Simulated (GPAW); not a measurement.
Records of electronic-structure calculations.

F K-edge XANES of Rb2SiF6 (Fm-3m). It takes space group Fm-3m (No. 225, cubic). Conventional cell: a = 8.353 Å, b = 8.353 Å, c = 8.353 Å, α = 90.00°, β = 90.00°, γ = 90.00°. Nearest to Rb lie 12 F at 2.98 Å. Si has 6 F at 1.70 Å nearest. Nearest to F lie 1 Si at 1.70 Å and 4 Rb at 2.98 Å. Farther neighbours and most contacts between anions are not listed. The calculation used X-ray absorption from dipole matrix elements to empty bands, plane-wave PAW LDA (and 1 further level or step) in GPAW 26.7.0, with absorber element F, edge K, core hole FCH, cutoff 500 eV, 4×4×4 k-mesh, smearing width 0.02 eV, charge keyword 0 e, hole distance 5.907 Å, k mesh spectrum 5×5×5, empty bands 90, core width tabulated 0.2089 eV in one of its runs. The absorber and edge are F K, atom 4 of the ground-state input (counted from 1). The surroundings are 1 Si at 1.70 Å (terminal, site symmetry 4mm), the highest intensity below 16 eV is 3.2 eV above the zero, height 2.55 and the photon energy of the zero, with the added terms is 681.7 eV (raw 691.6 eV; LDA puts this hole about 5 eV below PBE, itself good to a few eV). It took 5 runs, 3.5 min in all on 2 MPI ranks of Arm Neoverse V2, shared host (the runs of this entry). The F K edge of atom 4, with 1 Si at 1.70 Å (terminal, site symmetry 4mm), has its highest intensity of the first 16 eV at 3.2 eV above the zero, near 685 eV in photon energy (LDA puts this hole about 5 eV below PBE, itself good to a few eV), 2.5 times the mean level of the first 20 eV (Gaussian full width 0.9 eV up to 4 eV, rising linearly to 3.5 eV at 25 eV). Changing the k-point spacing of the field to 0.6 alters the shape by 0 % r.m.s., so this setting is converged. The holes are only 5.9 Å apart, so the shape is probably not converged with cell size; no larger cell was run here. The mesh is coarse (0.26 Å⁻¹ between points), so small maxima may be mesh ripples. The structure is a computed Materials Project entry and may be a hypothetical form.

```xyz
9
Lattice="0.0000 4.1766 4.1766 4.1766 0.0000 4.1766 4.1766 4.1766 0.0000" Properties=species:S:1:pos:R:3 pbc="T T T"
Rb    2.0883    2.0883    2.0883
Rb    6.2650    6.2650    6.2650
Si    0.0000    0.0000    0.0000
F     1.7022    4.1766    4.1766
F     6.6511    4.1766    4.1766
F     4.1766    1.7022    4.1766
F     4.1766    4.1766    6.6511
F     4.1766    4.1766    1.7022
F     4.1766    6.6511    4.1766
```

[Logs are printed without paths, hosts, clocks, repeated set-up lines and the standing remarks that a program may print on its own settings, such as how far it seeks lower states.]

[Hosts, paths, dates, database ids (printed as entryN), source tags and the programs' standing remarks are cut or masked in the printed files.]

[Lists of maxima count a maximum above −3 eV only where it reaches 4 % of the highest in the window and stands out from its surroundings by 2 % of it (1.5 % where it reaches 55 %); shoulders and weaker maxima are passed over, and of the rest the first, up to two pre-edge ones and the few strongest are named.]
